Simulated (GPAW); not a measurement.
**CsPbBr3: convergence and level of theory in optics**

Settings are changed, step by step, from a base run on CsPbBr3.

Program: GPAW 26.7.0. Level of theory: DFT, LDA, plane-wave PAW (GPAW data sets), scalar-relativistic, RPA, optical limit. Results are calculated unless marked as measured.

**1. Starting point**

Symmetry: Pm-3m, No. 221, cubic system. Conventional cell: a = 5.870 Å, b = 5.870 Å, c = 5.870 Å, α = 90.00°, β = 90.00°, γ = 90.00°. Pb has 6 Br at 2.94 Å nearest. Cs has 12 Br at 4.15 Å nearest. Br has 2 Pb at 2.94 Å and 4 Cs at 4.15 Å nearest. Farther neighbours and most contacts between anions are not listed.

**2. Ground state**

First the ground state: is it a metal or has it a gap?

This step: DFT, LDA, plane-wave PAW (GPAW data sets), scalar-relativistic, ground state (GPAW 26.7.0).

Contents of gs.py:

```python
from ase import Atoms
from ase.dft.bandgap import bandgap
from gpaw import GPAW, PW, FermiDirac

atoms = Atoms(['Pb', 'Cs', 'Br', 'Br', 'Br'],
              cell=[[5.870000000000, 0.000000000000, 0.000000000000],
                    [0.000000000000, 5.870000000000, 0.000000000000],
                    [0.000000000000, 0.000000000000, 5.870000000000]],
              scaled_positions=[[0.500000000000, 0.500000000000, 0.500000000000],
                                [0.000000000000, 0.000000000000, 0.000000000000],
                                [0.500000000000, 0.500000000000, 0.000000000000],
                                [0.500000000000, 0.000000000000, 0.500000000000],
                                [0.000000000000, 0.500000000000, 0.500000000000]],
              pbc=[True, True, True])
atoms.calc = GPAW(mode=PW(400), xc='LDA', kpts={'size': (4, 4, 4), 'gamma': True},
                  occupations=FermiDirac(0.05), maxiter=150, txt='gs.txt')
print('energy (eV)', atoms.get_potential_energy())
print('Fermi level (eV)', atoms.calc.get_fermi_level())
print('valence electrons', atoms.calc.get_number_of_electrons())
print('gap (eV)', bandgap(atoms.calc, output=None)[0])
print('direct gap (eV)', bandgap(atoms.calc, direct=True, output=None)[0])
atoms.calc.write('gs.gpw')
```

On the command line:

```
$ OMP_NUM_THREADS=1 python gs.py
```

Numbers of over 12 decimals in the logs are rounded to 6 here.

Output:

```text
__  _  _
 | _ |_)|_||  |
 |__||  | ||/\| - 26.7.0

Versions:
  Python: 3.12.14
  ASE:    3.29.0
  Numpy:  2.5.5
  Scipy:  1.18.1
  Libxc:  7.0.0

Input parameters:
  mode=PW(ecut=400.0),
  kpts=MonkhorstPack(size=(4, 4, 4), gamma=True),
  maxiter=150,
  occupations=Occupations(name='fermi-dirac', width=0.05, fixmagmom=False),
  xc=XC(name='LDA')

Diagonalizing LCAO Hamiltonian
Converting LCAO to pw mode
[...]
|         14 |        -2.072 |     2.000 |
|         15 |        -2.072 |     2.000 |
[...]
|         24 |         8.163 |     0.000 |
|         25 |         8.163 |     0.000 |

Gap: 1.330 eV
Transition (v -> c):
  (s=0, k=9, n=21, [0.50, 0.50, 0.50]) -> (s=0, k=9, n=22, [0.50, 0.50, 0.50])
No difference between direct/indirect transitions

--- standard output ---
energy (eV) -17.888911
Fermi level (eV) 2.953047
valence electrons 44.0
gap (eV) 1.329555
direct gap (eV) 1.329555
[key lines of the parts left out:]
Converged in 8 steps
Free energy:     -17.888911
dipole moment: (-56.344785, -56.344785, -56.344785)  # |e|*Ang
```

Wall time 13 s (1 thread of Arm Neoverse V2, shared host); peak memory 0.18 GiB.

Numbers from this step:

```
energy                 : -17.89 eV
Fermi energy           : 2.953 eV
gap on the k-mesh      : 1.330 eV
direct gap on the mesh : 1.330 eV
electrons              : 44
```

There is a gap, 1.33 eV on this mesh (points off the mesh can give less), so no carriers' term is needed.

**3. Bands for the response**

At the fixed density, many empty bands are solved on the mesh of the response, since the spectrum sums over them.

This step: DFT, LDA, plane-wave PAW (GPAW data sets), scalar-relativistic, bands at fixed density (GPAW 26.7.0).

Contents of nscf.py:

```python
from ase.dft.bandgap import bandgap
from gpaw import GPAW, FermiDirac

calc = GPAW('gs.gpw').fixed_density(kpts={'size': (6, 6, 6), 'gamma': True}, nbands=92, convergence={'bands': 86},
                                    occupations=FermiDirac(0.001), txt='nscf.txt')
print('gap (eV)', bandgap(calc, output=None)[0])
print('direct gap (eV)', bandgap(calc, direct=True, output=None)[0])
print('top band over the Fermi level (eV)', min(calc.get_eigenvalues(kpt=k)[85] for k in range(len(calc.get_ibz_k_points()))) - calc.get_fermi_level())
calc.write('full.gpw', mode='all')
```

On the command line:

```
$ OMP_NUM_THREADS=1 python nscf.py
```

Output:

```text
Diagonalizing LCAO Hamiltonian
Converting LCAO to pw mode
convergence criteria:
- Maximum integral of absolute [eigenst]ate change: 4e-08 eV^2 / valence electron
maximum number of iterations: 150

SCF iterations
|iter     |      energy | eigst |  dens |
|iter:   1||             | +3.54 |       |
|iter:   2||             | +2.36 |       |
|iter:   3||             | +1.47 |       |
[...]
[... 21 further cycles ...]
[...]
|iter:  39||             | -7.38 |       |
|iter:  40||             | -7.37 |       |
|iter:  41||             | -7.54c|       |
SCF steps: 41
  __  _  _
 | _ |_)|_||  |
 |__||  | ||/\| - 26.7.0

Versions:
  Python: 3.12.14
  ASE:    3.29.0
  Numpy:  2.5.5
  Scipy:  1.18.1
  Libxc:  7.0.0

Input parameters:
  mode=PW(ecut=400.0),
  convergence={'bands': 86},
  gpts=array([28, 28, 28]),
  kpts=MonkhorstPack(size=(6, 6, 6), gamma=True),
  maxiter=150,
  nbands=92,
  occupations=Occupations(name='fermi-dirac', width=0.001, fixmagmom=False),
  parallel={},
  xc=XC(name='LDA')

--- standard output ---
gap (eV) 1.329555
direct gap (eV) 1.329555
top band over the Fermi level (eV) 22.696020
```

Wall time 5 min (1 thread); peak memory 0.31 GiB.

**4. Dielectric function, RPA**

Transitions between filled and empty bands, summed over the zone, give the optical response, so mesh, band count and broadening shape it.

The induced potential is part of this response.

This step: DFT, LDA, plane-wave PAW (GPAW data sets), scalar-relativistic, RPA, optical limit (GPAW 26.7.0).

Contents of df.py:

```python
from gpaw.response.df import DielectricFunction

df = DielectricFunction('full.gpw', frequencies={'type': 'nonlinear', 'domega0': 0.03, 'omega2': 8},
                        ecut=50,
                        eta=0.2,
                        nbands=86,
                        txt='df.txt')
for direction in ['x']:
    df.get_dielectric_function(xc='RPA', direction=direction, filename=f'df_{direction}.csv')
```

On the command line:

```
$ OMP_NUM_THREADS=1 python df.py
```

Output:

```text
Using integrator: PointIntegrator
NonLinearFrequencyDescriptor(from 0.000 to 47.253 eV, 458 points)
Nonperiodic BCs:  [False False False]
Using integrator: PointIntegrator
NonLinearFrequencyDescriptor(from 0.000 to 47.253 eV, 458 points)
Nonperiodic BCs:  [False False False]

Calculating chi0 body with:
    Ground state adapter containing:
    Number of spins: 1
    Number of kpoints: 216
    Number of irreducible kpoints: 20
    Number of completely occupied states: 22
    Number of partially occupied states: 22

    Linear response parametrization:
    q_c: [0.0, 0.0, 0.0]
[...]
Calculating chi0 optical extensions with:
    Ground state adapter containing:
    Number of spins: 1
    Number of kpoints: 216
    Number of irreducible kpoints: 20
    Number of completely occupied states: 22
    Number of partially occupied states: 22

    Linear response parametrization:
    Number of frequency points: 458
    Planewave cutoff: 50.0
    Number of bands: 86
    Number of planewaves: 171
    Broadening (eta): 0.2
Integrating chi0 head and wings.

Symmetries of q_c:
    Direct symmetries (Uq -> q): 48
    Indirect symmetries (TUq -> q): 0
In total 48 allowed symmetries.

20 groups of equivalent kpoints. 90.740741% reduction.

Integral kind: spectral function wings
```

It took 34 s on 1 thread; peak memory 0.91 GiB.

Read-outs, printed or worked out from the files:

* electronic dielectric constant ε∞, mean over x, y and z (by symmetry where fewer were run): 5.341
* main peak of Im epsilon, first axis: 3.000 eV

The Im ε, E ∥ x has structure finer than the step of the table below, so its rows give means over 0.5 eV, whole bins alone (the curve runs from 0 to 22.6 eV). Peaks (eV: height): 2.47: 4.40, 3.02: 5.03, 3.64: 4.54, 7.15: 2.58, 9.96: 2.01.

Values under the direct gap are tails of Lorentzian lines. Table of Im ε, E ∥ x by photon energy; means over each step:

```
photon energy (eV)  Im ε, E ∥ x
               0.5        0.118
               1.0        0.484
               1.5         1.24
               2.0         2.38
               2.5         3.81
               3.0         4.46
               3.5         4.21
               4.0         3.65
               4.5         3.25
               5.0         3.00
               5.5         2.11
               6.0         2.27
               6.5         1.97
               7.0         2.34
               7.5         2.23
               8.0         1.76
               8.5         1.49
               9.0         1.40
               9.5         1.58
              10.0         1.89
              10.5         1.57
              11.0         1.32
              11.5         1.25
              12.0         1.14
              12.5         1.09
              13.0         1.07
              13.5         1.18
              14.0         1.16
              14.5         1.20
              15.0         1.15
              15.5        0.942
              16.0        0.859
              16.5        0.846
              17.0        0.779
              17.5        0.694
              18.0        0.625
              18.5        0.544
              19.0        0.529
              19.5        0.568
              20.0        0.571
              20.5        0.529
              21.0        0.590
              21.5        0.611
              22.0        0.563
```

**5. Fewer bands**

The geometry of step 4 again, with the band count changed.

How many empty bands does the window need?

Changes to df.py since step 4:

```diff
@@ -5,3 +5,3 @@
                         eta=0.2,
-                        nbands=86,
+                        nbands=43,
                         txt='df.txt')
```

On the command line:

```
$ OMP_NUM_THREADS=1 python df.py
```

Output:

```text
Using integrator: PointIntegrator
NonLinearFrequencyDescriptor(from 0.000 to 33.644 eV, 410 points)
Nonperiodic BCs:  [False False False]
Using integrator: PointIntegrator
NonLinearFrequencyDescriptor(from 0.000 to 33.644 eV, 410 points)
Nonperiodic BCs:  [False False False]

Calculating chi0 body with:
    Ground state adapter containing:
    Number of spins: 1
    Number of kpoints: 216
    Number of irreducible kpoints: 20
    Number of completely occupied states: 22
    Number of partially occupied states: 22

    Linear response parametrization:
    q_c: [0.0, 0.0, 0.0]
[...]
Calculating chi0 optical extensions with:
    Ground state adapter containing:
    Number of spins: 1
    Number of kpoints: 216
    Number of irreducible kpoints: 20
    Number of completely occupied states: 22
    Number of partially occupied states: 22

    Linear response parametrization:
    Number of frequency points: 410
    Planewave cutoff: 50.0
    Number of bands: 43
    Number of planewaves: 171
    Broadening (eta): 0.2
Integrating chi0 head and wings.

Symmetries of q_c:
    Direct symmetries (Uq -> q): 48
    Indirect symmetries (TUq -> q): 0
In total 48 allowed symmetries.

20 groups of equivalent kpoints. 90.740741% reduction.

Integral kind: spectral function wings
```

Wall time 17 s (1 thread); peak memory 0.84 GiB.

Read-outs, printed or worked out from the files:

* electronic dielectric constant ε∞, mean over x, y and z (by symmetry where fewer were run): 5.310
* main peak of Im epsilon, first axis: 3.001 eV

The runs together. The Im ε by photon energy; read off at these points:

```
photon energy (eV)  base run  fewer bands
               0.0         0            0
               1.0     0.416        0.415
               2.0      2.49         2.49
               2.5      4.37         4.36
               3.0      5.02         5.01
               3.6      4.52         4.50
               4.0      3.48         3.48
               5.0      3.10         3.12
               6.0      2.39         2.40
               7.0      2.39         2.34
               7.2      2.56         2.56
               8.0      1.75            -
               9.0      1.39            -
              10.0      2.00            -
              11.0      1.30            -
              12.0      1.15            -
              13.0      1.06            -
              14.0      1.15            -
              15.0      1.16            -
              16.0     0.850            -
              17.0     0.785            -
              18.0     0.621            -
              19.0     0.526            -
              20.0     0.588            -
              21.0     0.594            -
              22.0     0.568            -
```

ε∞ goes from 5.34 to 5.31 and the main peak stays at 3.00 eV, at about the same cost with the bands' step included (this step alone took 17 s, against 34 s).

**6. A changed input**

In this try the input is made faulty on purpose, to show what that does.

Changes to df.py since step 5:

```diff
@@ -4,4 +4,4 @@
                         ecut=50,
-                        eta=0.2,
-                        nbands=43,
+                        eta=0.005,
+                        nbands=86,
                         txt='df.txt')
```

On the command line:

```
$ OMP_NUM_THREADS=1 python df.py
```

Output:

```text
Using integrator: PointIntegrator
NonLinearFrequencyDescriptor(from 0.000 to 47.253 eV, 458 points)
Nonperiodic BCs:  [False False False]
Using integrator: PointIntegrator
NonLinearFrequencyDescriptor(from 0.000 to 47.253 eV, 458 points)
Nonperiodic BCs:  [False False False]

Calculating chi0 body with:
    Ground state adapter containing:
    Number of spins: 1
    Number of kpoints: 216
    Number of irreducible kpoints: 20
    Number of completely occupied states: 22
    Number of partially occupied states: 22

    Linear response parametrization:
    q_c: [0.0, 0.0, 0.0]
    Number of frequency points: 458
    Planewave cutoff: 50.0
    Number of bands: 86
    Number of planewaves: 171
    Broadening (eta): 0.005

Integrating chi0 body.

Symmetries of q_c:
    Direct symmetries (Uq -> q): 48
    Indirect symmetries (TUq -> q): 0
In total 48 allowed symmetries.

20 groups of equivalent kpoints. 90.740741% reduction.

Integral kind: spectral function

Calculating chi0 optical extensions with:
    Ground state adapter containing:
    Number of spins: 1
    Number of kpoints: 216
    Number of irreducible kpoints: 20
    Number of completely occupied states: 22
    Number of partially occupied states: 22

    Linear response parametrization:
    Number of frequency points: 458
    Planewave cutoff: 50.0
    Number of bands: 86
    Number of planewaves: 171
    Broadening (eta): 0.005
Integrating chi0 head and wings.

Symmetries of q_c:
    Direct symmetries (Uq -> q): 48
    Indirect symmetries (TUq -> q): 0
In total 48 allowed symmetries.

20 groups of equivalent kpoints. 90.740741% reduction.

Integral kind: spectral function wings
```

The job ended after 33 s (1 thread; peak memory 0.91 GiB).

The run finished. A setting was moved off its sound value on purpose, so it serves as a test and not as the result.

The fault put into the input: a broadening far under the mesh's level spacing.

The cure is to go back to the base run's input.

ε∞ goes from 5.34 to 5.36, at about the same cost with the bands' step included (this step alone took 33 s, against 34 s). The lines are 0.005 eV wide here and 0.2 eV there, which moves peaks by itself.

The Im ε has structure finer than the step of the table below, so its rows give means over 0.5 eV, whole bins alone (the curve runs from 0 to 22.6 eV). Peaks (eV: height): sound run 2.47: 4.40, 3.02: 5.03, 3.64: 4.54, 7.15: 2.58, 9.96: 2.01; this run 1.91: 19.1, 2.47: 21.1, 2.62: 6.21, 2.94: 19.1, 3.14: 11.2, 3.47: 14.0, 3.64: 11.9.

The runs together. Im ε against photon energy; means over each step:

```
photon energy (eV)  sound run  this run
               0.5      0.118   0.00306
               1.0      0.484    0.0278
               1.5       1.24     0.990
               2.0       2.38      2.41
               2.5       3.81      4.64
               3.0       4.46      5.48
               3.5       4.21      4.55
               4.0       3.65      3.34
               4.5       3.25      3.21
               5.0       3.00      3.60
               5.5       2.11      1.62
               6.0       2.27      2.55
               6.5       1.97      1.70
               7.0       2.34      2.65
               7.5       2.23      2.35
               8.0       1.76      1.72
               8.5       1.49      1.37
               9.0       1.40      1.27
               9.5       1.58      1.46
              10.0       1.89      2.24
              10.5       1.57      1.57
              11.0       1.32      1.23
              11.5       1.25      1.26
              12.0       1.14      1.09
              12.5       1.09      1.07
              13.0       1.07     0.967
              13.5       1.18      1.25
              14.0       1.16      1.16
              14.5       1.20      1.26
              15.0       1.15      1.26
              15.5      0.942     0.902
              16.0      0.859     0.847
              16.5      0.846     0.844
              17.0      0.779     0.800
              17.5      0.694     0.670
              18.0      0.625     0.637
              18.5      0.544     0.499
              19.0      0.529     0.490
              19.5      0.568     0.564
              20.0      0.571     0.600
              20.5      0.529     0.485
              21.0      0.590     0.610
              21.5      0.611     0.643
              22.0      0.563     0.583
```

(Part 1 of 2 ends here.)

[Machine, clock and banner lines and Python warnings are left out of the logs.]

[Logs are printed without paths, hosts, clocks, repeated set-up lines and the standing remarks that a program may print on its own settings, such as how far it seeks lower states.]

[Hosts, paths, dates, database ids (printed as entryN), source tags and the programs' standing remarks are cut or masked in the printed files.]
